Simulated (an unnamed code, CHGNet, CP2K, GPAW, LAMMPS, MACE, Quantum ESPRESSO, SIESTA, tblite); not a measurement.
**Glassy 85GeO2-15Li2O (mol %) (78 atoms): other programs against plane waves**

One geometry of glassy 85GeO2-15Li2O (mol %) (78 atoms) is solved by several programs and methods. How far do their forces lie from a plane-wave PBE run?

Results are calculated, not measured.

### 1. The structure

The cell holds 78 atoms (22 Ge, 8 Li and 48 O), with edges of 10.32, 10.32 and 10.32 Å. Recipe: 78 atoms (22 Ge, 8 Li, 48 O) placed at random at 3.6 g/cm³, melted at 4000 K for 10 ps at fixed volume with the Morse and Coulomb pair potential with partial charges (Pedone, Malavasi, Menziani, Cormack and Segre, J. Phys. Chem. B 110, 11780 (2006)). Quenched from 4000 K to 300 K at 10 K/ps and fixed volume, held 10 ps at zero pressure. The density is 3.66 g/cm³.

### 2. The reference input

Quantum ESPRESSO 7.5: Kohn-Sham DFT, PBE, SSSP efficiency 1.3.0 pseudopotentials, plane waves. Its input, pw.in:

```
&control
  calculation = 'scf'
  pseudo_dir = './pseudo'
  outdir = './tmp'
  disk_io = 'none'
  tprnfor = .true.
  tstress = .true.
/
&system
  ibrav = 0
  nat = 78
  ntyp = 3
  ecutwfc = 60
  ecutrho = 480
  nosym = .true.
  occupations = 'smearing'
  smearing = 'fd'
  degauss = 0.003675
/
&electrons
  conv_thr = 3.9e-07
  electron_maxstep = 100
  mixing_beta = 0.4
  mixing_mode = 'plain'
  diagonalization = 'david'
/
ATOMIC_SPECIES
Ge 72.630 Ge.upf
Li 6.940 Li.upf
O 15.999 O.upf
CELL_PARAMETERS angstrom
10.31597 0.00000 0.00000
0.00000 10.31597 0.00000
0.00000 0.00000 10.31597
ATOMIC_POSITIONS crystal
Ge 0.59324 0.69281 0.46095
Ge 0.88788 0.54990 0.40336
Ge 0.54964 0.77025 0.77847
Ge 0.19918 0.63791 0.44719
[... 72 atom lines left out ...]
O 0.02346 0.77868 0.89528
O 0.74713 0.11982 0.91878
K_POINTS gamma
```

```console
$ OMP_NUM_THREADS=1 mpirun -np 4 pw.x -in pw.in > output.txt
```

The job ended after 2.1 min (4 MPI ranks of Arm Neoverse V2, shared host; peak memory 3.5 GiB).

It converged with an r.m.s. force component of 1.2 eV/Å and a pressure of 6.4 GPa.

Its highest filled and lowest empty levels lie 1.03 eV apart on its k-points.

### 3. What was run beside it

- CHGNet: machine-learned potential, published weights.
- CP2K 2026.2: Gaussian basis with GTH pseudopotentials and a plane-wave density; labels give functional, basis (MOLOPT sets; SR short-range, UZH the newer set with its own potentials), grid cutoff/relative cutoff and solver (OT: orbital transformation; TRS4, TC2, SIGN: linear-scaling purification with its sparsity filter), or its built-in tight binding.
- GPAW 26.7.0: PAW with atomic orbitals (LCAO), plane waves or a real-space grid of spacing h.
- MACE: machine-learned potential, published weights.
- Quantum ESPRESSO 7.5: plane waves; labels (QE) give functional, pseudopotential set and cutoffs of waves/density.
- SIESTA 5.4.2: numerical atomic orbitals, whose automatically made sets are far from complete, with PseudoDojo norm-conserving potentials that we converted to its format (checked against plane waves on the same files for H, C, O, Si, Ge and Ca alone); labels give functional, basis size, energy shift and mesh cutoff.
- tblite 0.8.0: extended tight binding, driven from Python.

All use the same cell and atoms, and the electronic-structure runs the same k-mesh.

### 4. Side by side

Differences are against the reference: forces as r.m.s. over components, share as that over the reference's r.m.s. force, slope as the fitted ratio of a run's forces to the reference's.

| run | Δ force, r.m.s. (meV/Å) | share (%) | slope | Δ pressure (GPa) | Δ gap (eV) | cores | CPU time | memory (GiB) |
| --- | --- | --- | --- | --- | --- | --- | --- | --- |
| reference | - | - | - | - | - | 4 | 8.5 min | 3.5 |
| CHGNet r2SCAN potential | 412 | 35.2 | 0.672 | -3.81 | - | - | - | - |
| CP2K PBE, DZVP-MOLOPT (SR for Ge, Li), 600/50 Ry, diagonalisation | 102 | 8.73 | 0.998 | 0.961 | -0.210 | - | - | - |
| CP2K PBE, DZVP-MOLOPT-SR, 300/50 Ry, diagonalisation (coarse) | 141 | 12.0 | 1.006 | 0.943 | -0.220 | - | - | - |
| CP2K PBE, DZVP-MOLOPT-SR, 420/50 Ry, diagonalisation (coarse) | 120 | 10.3 | 0.993 | 0.811 | -0.219 | - | - | - |
| CP2K PBE, DZVP-MOLOPT-SR, 600/20 Ry, diagonalisation (coarse) | 172 | 14.7 | 1.005 | 1.87 | -0.219 | - | - | - |
| CP2K PBE, DZVP-MOLOPT-SR, 600/50 Ry, diagonalisation | 96.9 | 8.27 | 1.004 | 0.774 | -0.220 | - | - | - |
| CP2K PBE, SZV-MOLOPT-SR, 600/50 Ry, TRS4 filter 1e-04, SCF 1e-05 (coarse) | 383 | 32.7 | 1.210 | 10.6 | - | - | - | - |
| CP2K PBE, SZV-MOLOPT-SR, 600/50 Ry, diagonalisation (coarse) | 379 | 32.4 | 1.198 | 10.5 | - | - | - | - |
| CP2K PBE, TZVP-MOLOPT (SR for Ge, Li), 600/50 Ry, diagonalisation | 94.1 | 8.03 | 0.985 | 0.233 | -0.170 | - | - | - |
| GPAW PBE, LCAO dzp, h 0.18 Å | 471 | 40.2 | 1.322 | - | -0.210 | - | - | - |
| GPAW PBE, LCAO dzp, h 0.22 Å (coarse) | 485 | 41.4 | 1.325 | - | -0.212 | - | - | - |
| GPAW PBE, LCAO sz(dzp), h 0.18 Å (coarse) | 572 | 48.8 | 1.295 | - | -0.778 | - | - | - |
| MACE MP-0b3 medium potential | 162 | 13.8 | 0.913 | -0.0439 | - | - | - | - |
| MACE MPA-0 medium potential | 130 | 11.1 | 0.930 | 0.358 | - | - | - | - |
| QE PBE, sssp-1.3.0-efficiency, 25/200 Ry (coarse) | 151 | 12.9 | 1.065 | -115 | -0.207 | 2 | 2.4 min | 0.95 |
| SIESTA PBE, DZP, shift 0.01 Ry, mesh 150 Ry (coarse) | 391 | 33.3 | 1.229 | 7.54 | -0.333 | - | - | - |
| SIESTA PBE, DZP, shift 0.01 Ry, mesh 500 Ry | 391 | 33.3 | 1.228 | 7.34 | -0.332 | - | - | - |
| SIESTA PBE, DZP, shift 0.04 Ry, mesh 500 Ry (coarse) | 188 | 16.0 | 1.088 | -7.91 | -0.296 | - | - | - |
| SIESTA PBE, SZ, shift 0.02 Ry, mesh 500 Ry (coarse) | 401 | 34.2 | 1.179 | 2.17 | - | - | - | - |
| SIESTA PBE, SZP, shift 0.01 Ry, mesh 500 Ry (coarse) | 532 | 45.4 | 1.324 | 8.48 | -0.428 | - | - | - |
| tblite GFN1-xTB | 601 | 51.3 | 0.552 | -4.12 | - | - | - | - |

Rows marked coarse were listed beforehand as settings not expected to be converged; some can still land near the reference.

Left out of this page: QE PBE, sssp-1.3.0-efficiency, 60/480 Ry (killed or ended with an error).

Runs without a result: tblite GFN2-xTB (not converged); CP2K GFN1-xTB, diagonalisation (not converged); SIESTA PBE, SZ, shift 0.02 Ry, mesh 500 Ry, order-N, radius 3.5 Å, eta -3.28 eV (stopped at the start); SIESTA PBE, SZ, shift 0.02 Ry, mesh 500 Ry, order-N, radius 5.5 Å, eta -3.28 eV (stopped at the start); CP2K PBE, SZV-MOLOPT-SR, 600/50 Ry, TRS4 filter 1e-05, SCF 1e-06 (not converged); CP2K PBE, SZV-MOLOPT-SR, 600/50 Ry, TRS4 filter 1e-06, SCF 1e-06 (not converged).

CPU time is summed over cores on shared hosts, so it is rough.

### 5. What came out

Forces lie from 8.0 % (CP2K PBE, TZVP-MOLOPT (SR for Ge, Li), 600/50 Ry, diagonalisation) to 51 % (tblite GFN1-xTB) of the reference's r.m.s. force of 1.2 eV/Å away from it. The PBE runs in local orbitals, coarse settings apart, differ by 8.0 % (CP2K PBE, TZVP-MOLOPT (SR for Ge, Li), 600/50 Ry, diagonalisation) to 40 % (GPAW PBE, LCAO dzp, h 0.18 Å); basis, grid and potentials can all enter. Tight binding differs by 51 % (tblite GFN1-xTB); it is another model, with fitted parameters of its own, and the xTB methods hold dispersion. Machine-learned potentials differ by 11 % (MACE MPA-0 medium potential) to 35 % (CHGNet r2SCAN potential); they were trained on other programs' data, some at another functional.

Runs with settings chosen to be coarse differ by 10 % (CP2K PBE, DZVP-MOLOPT-SR, 420/50 Ry, diagonalisation) to 49 % (GPAW PBE, LCAO sz(dzp), h 0.18 Å), their programs' other errors included. GPAW PBE, LCAO dzp, h 0.22 Å stiffens the forces by a factor of 1.32 while following their directions (correlation 0.982); the slopes of the 3 GPAW runs lie between 1.30 and 1.32. From CP2K PBE, DZVP-MOLOPT-SR, 300/50 Ry, diagonalisation to the finer CP2K PBE, DZVP-MOLOPT-SR, 600/50 Ry, diagonalisation the share falls from 12 to 8.3 %. From GPAW PBE, LCAO dzp, h 0.22 Å to the finer GPAW PBE, LCAO dzp, h 0.18 Å the share goes from 41.4 to 40.2 %, so the grid isn't what parts these runs from the reference. Pressures at PBE, coarse settings apart, lie +0.23 to +7.34 GPa from the reference's. Gaps at PBE, coarse settings apart, lie -0.33 to -0.17 eV from the reference's. A pressure off by over 25 GPa (QE PBE, sssp-1.3.0-efficiency, 25/200 Ry) is no usable stress for this cell.

**Limits.** Periodic xTB results under one method name differ between programs and library versions. The potentials hold different valence shells: 620 electrons in the reference, 400 in CP2K with TZVP-MOLOPT and 384 in GPAW; this bears on differences. GPAW's setups keep the filled d shell of Ge in the core. The reference's pressure holds the uncorrected Pulay stress of its 60 Ry basis, so small pressure differences may be the reference's own error. Machine-learned potentials mimic data converged in k, so the reference's own k-point error enters their differences. The quench rate of 10 K/ps is many orders above laboratory rates, so the cell is likely richer in defects and strain than a real sample. The network of bonds at the start is that of the classical potential that made the cell, and needn't be the one that DFT or experiment would give. The electronic-structure runs sample only Γ, in a cell whose shortest periodic width is 10 Å. Spin–orbit coupling is left out. Where levels are smeared, the DFT runs use Fermi–Dirac occupations at 580 K (0.05 eV), and energies are free energies. The reference's cutoffs and mesh weren't converged further here.

[Logs are printed without paths, hosts, clocks, repeated set-up lines and the standing remarks that a program may print on its own settings, such as how far it seeks lower states.]

[Hosts, paths, dates, database ids (printed as entryN), source tags and the programs' standing remarks are cut or masked in the printed files.]

[Cells were taken only where this reference lay near another plane-wave run.]
